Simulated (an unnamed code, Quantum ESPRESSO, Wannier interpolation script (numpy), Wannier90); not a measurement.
# MgRh: Hall conductivities by two programs, part 2 of 2

Aim: run one cell of MgRh through two programs and see how far the Hall conductivities agree.

unnamed code, and Quantum ESPRESSO with Wannier90; PBE, plane waves, spinors with spin–orbit coupling; Wannier interpolation.

So far. Step 4 (Interpolation on dense meshes): On the meshes from coarse to fine the spin Hall component z:xy at 100 K reads 126, 128 and 128 (hbar/e) S/cm. The last step changes it by under 1 %, so at the Fermi energy the sum has settled for this model. Step 5 (Self-consistent run, Quantum ESPRESSO): The run, held to time reversal, converged; its Fermi energy lies at 14.15 eV on this program's zero.

## 9. Berry-phase sums

Level of this step: Wannier interpolation of PBE plane-wave DFT on spinors with spin-orbit coupling, PseudoDojo norm-conserving fully relativistic potentials; rigid bands, intrinsic parts (Wannier interpolation script (numpy)).

The same sums are made on Wannier90's model.

A script takes Wannier90's subspace and gauge as they are, with no iterations of its own, and reads the exact spin matrices. Pairs of states closer than 0.02 eV are damped in the spin and orbital sums (the key broadening serves the optics alone). Meshes are rounded to multiples of the Wannier mesh, and the results are averaged over the point group, which imposes its zeros and equalities. 

berry.in reads:

```
seed = w
model = wannier90
reduce_mesh = true
fermi_energy = 14.15057
temperature = 100
threads = 2
electrons = 11
meshes = 30 30 30  70 70 70  100 100 100
outer_window = 6.83 49.46
frozen_window = 6.83 17.15
broadening = 0.1
```

Command:

```console
python berry.py berry.in
```

What it wrote:

```text
Wannier interpolation of Berry-phase quantities

 bands 54, functions 26, k-points 125 (5 5 5), neighbours 6
 states in the outer window: 44 to 52; frozen: 12 to 14
 subspace: Omega_I = 24.2057 A^2 [...]; least singular value of the projections 2.06e-01; [...]; share on the trial orbitals 0.9869
 total spread 30.9210 A^2
   n      centre (A)                     spread (A^2)
   1    0.2489    0.4883    0.2578     1.4449
   2   -0.2272    0.3080    0.4695     1.4449
   3    0.1046    0.0104   -0.5945     1.4530
   4   -0.2009    0.2271   -0.5235     1.4468
   5   -0.5972    0.0088    0.0876     1.4533
   6    0.6022    0.0342    0.0110     1.4539
[...]
sums are averaged over 96 operations of the point group (48 with time reversal)
 Fermi level of the model for 11 electrons at 100 K: 13.9768 eV (-174 meV from the typed one)
 model ready after 13 s

 anomalous Hall conductivity at the Fermi level (S/cm)
   mesh            T = 0: yz          zx          xy    |  T: yz          zx          xy       seconds   points summed
   30   30   30          0.0         0.0         0.0  |         0.0         0.0         0.0      30.8     27000
   70   70   70          0.0         0.0         0.0  |         0.0         0.0         0.0      17.2     15000
  100  100  100          0.0         0.0         0.0  |         0.0         0.0         0.0      40.4     35750
 mesh 30 30 30: spin Hall z:xy x:yz y:zx     121.2     121.2     121.2; orbital    -683.6    -683.6    -683.6; Nernst   0.000   0.000   0.000
 mesh 70 70 70: spin Hall z:xy x:yz y:zx     118.8     118.8     118.8; orbital    -677.8    -677.8    -677.8; Nernst   0.000   0.000   0.000
 mesh 100 100 100: spin Hall z:xy x:yz y:zx     119.5     119.5     119.5; orbital    -678.7    -678.7    -678.7; Nernst   0.000   0.000   0.000
 largest part removed by the averaging on the shifted mesh 30 30 30 (noise of model and mesh): ahc 1, shc 11, ohc 18

 at the Fermi level, T = 100 K: states below 11.000, density of states 1.012 /eV a cell
[...]
plasma energies xx yy zz (eV):    6.793    6.793    6.793
[...]
spin Hall conductivity ((hbar/e) S/cm); rows current, columns field
   x         0.0        0.0        0.0
             0.0        0.0      119.5
             0.0     -119.5        0.0
   y         0.0        0.0     -119.5
             0.0        0.0        0.0
           119.5        0.0        0.0
   z         0.0      119.5        0.0
          -119.5        0.0        0.0
             0.0        0.0        0.0
 orbital (atom-centred) Hall conductivity ((hbar/e) S/cm); rows current, columns field
   x         0.0        0.0        0.0
             0.0        0.0     -678.7
             0.0      678.7        0.0
   y         0.0        0.0      678.7
             0.0        0.0        0.0
          -678.7        0.0        0.0
   z         0.0     -678.7        0.0
           678.7        0.0        0.0
             0.0        0.0        0.0
[...]
done after 102 s
```

Run time: 1.7 min. Hardware: 2 threads of Arm Neoverse N1, shared host; peak memory 0.4 GiB; 3.3 min of CPU time.

Counting electrons on the dense mesh moves the Fermi energy by -174 meV from the typed one; the mesh and smearing of the self-consistent run and the miss of the model all enter. All sums of the script use the moved value.

The model follows the run's bands within 1.5 eV of the Fermi energy to 21 meV r.m.s. and 106 meV at worst, inside the 50 and 400 meV that were set as limits.

On the meshes from coarse to fine the spin Hall component z:xy at 100 K reads 121, 119 and 120 (hbar/e) S/cm. The last step changes it by under 1 %, so at the Fermi energy the sum has settled for this model.

## 10. The two chains compared

Potentials: PAW in the unnamed code, norm-conserving in Quantum ESPRESSO. Cutoffs 420 and 1020.4 eV, self-consistent meshes 7×7×7 and 7×7×7, smearing 0.05 and 0.05 eV.

```tsv
quantity	unnamed code	Quantum ESPRESSO
spin Hall conductivity ((hbar/e) S/cm)	128	120
miss along the path near the Fermi energy, r.m.s. (eV)	0.01601	0.0211
```

The runs together, line z:xy. Table of spin Hall conductivity, z:xy by shift of the Fermi energy, zero at the neutral filling; values in (hbar/e) S/cm:

```tsv
shift of the Fermi energy (eV)	unnamed code	Quantum ESPRESSO
-1.50	-368	-384
-1.35	-317	-309
-1.20	139	57.6
-1.05	801	715
-0.95	1097	1057
-0.80	690	813
-0.65	296	319
-0.50	352	365
-0.35	296	279
-0.20	188	185
-0.05	137	129
0.00	128	120
0.05	122	112
0.20	105	92.9
0.35	95.3	77.9
0.50	91.8	60.5
0.65	116	38.3
0.80	78.3	30.6
0.95	-5.3	18.3
1.05	-9.2	9.2
1.20	-8.5	-1.7
1.35	-10.6	-10.6
1.50	-10.2	-15.5
```

## 11. A check by hand

The volume an atom is 14.88 Å³, and its cube root, d = 2.46 Å, serves as a length scale. One conductance quantum over that length gives (e²/h)/d = 3.874×10⁻⁵ S / 2.46×10⁻⁸ cm = 1575 S/cm. The computed 120 (ħ/e) × S/cm is 0.08 of that. For a sample with a resistivity of 50 μΩ cm (σ = 2×10⁴ S/cm, a value assumed for the example) the spin Hall angle, θ = (2e/ħ) σ_s/σ, would be 2 × 120/20000 = 1.2 %; authors who leave out the factor 2 quote half of that.

## 12. Outcome

| Property | Result |
| --- | --- |
| spin Hall conductivity, the unnamed code | 128 (hbar/e) S/cm |
| spin Hall conductivity, Quantum ESPRESSO | 120 (hbar/e) S/cm |

**Reading.** The spin Hall conductivities, 128 and 120, differ by 6.2 % of the larger. Over the scan the two curves (z:xy) lie furthest apart at a shift of -0.80 eV (690 against 813), which is 11 % of the larger curve's peak. Both models are summed by one script on like meshes, so this tests the states and the Wannier functions, not the sum. The spin operators differ too: projected for the unnamed code, exact for Quantum ESPRESSO. postw90, at 0 K, on coarse meshes and at the typed Fermi energy (+174 meV from the one used above), gives a spin Hall component z:xy of 86.3 on 20×20×20; sums at 0 K on such meshes scatter, so these are rough checks. The orbital Hall values in the logs, 156 and -679, rest on different operators (the key l_leaves_out is set in one alone) and can't be compared. Only the intrinsic part is computed; wherever there are carriers, scattering adds side-jump and skew parts of either sign.

[Logs and program files are shortened in this print: banners, set-up blocks, solver, clock and traceback lines can be left out without a mark of their own.]

[Logs are printed without paths, hosts, clocks, repeated set-up lines and the standing remarks that a program may print on its own settings, such as how far it seeks lower states.]

[Hosts, paths, dates, database ids (printed as entryN), source tags and the programs' standing remarks are cut or masked in the printed files.]

[Where a cell is said to come from a database of computed structures, the database is the Materials Project.]

[Lattice constants of own cells that a recipe calls measured were typed without a cited source.]

[This study's Quantum ESPRESSO runs used version 7.5.]
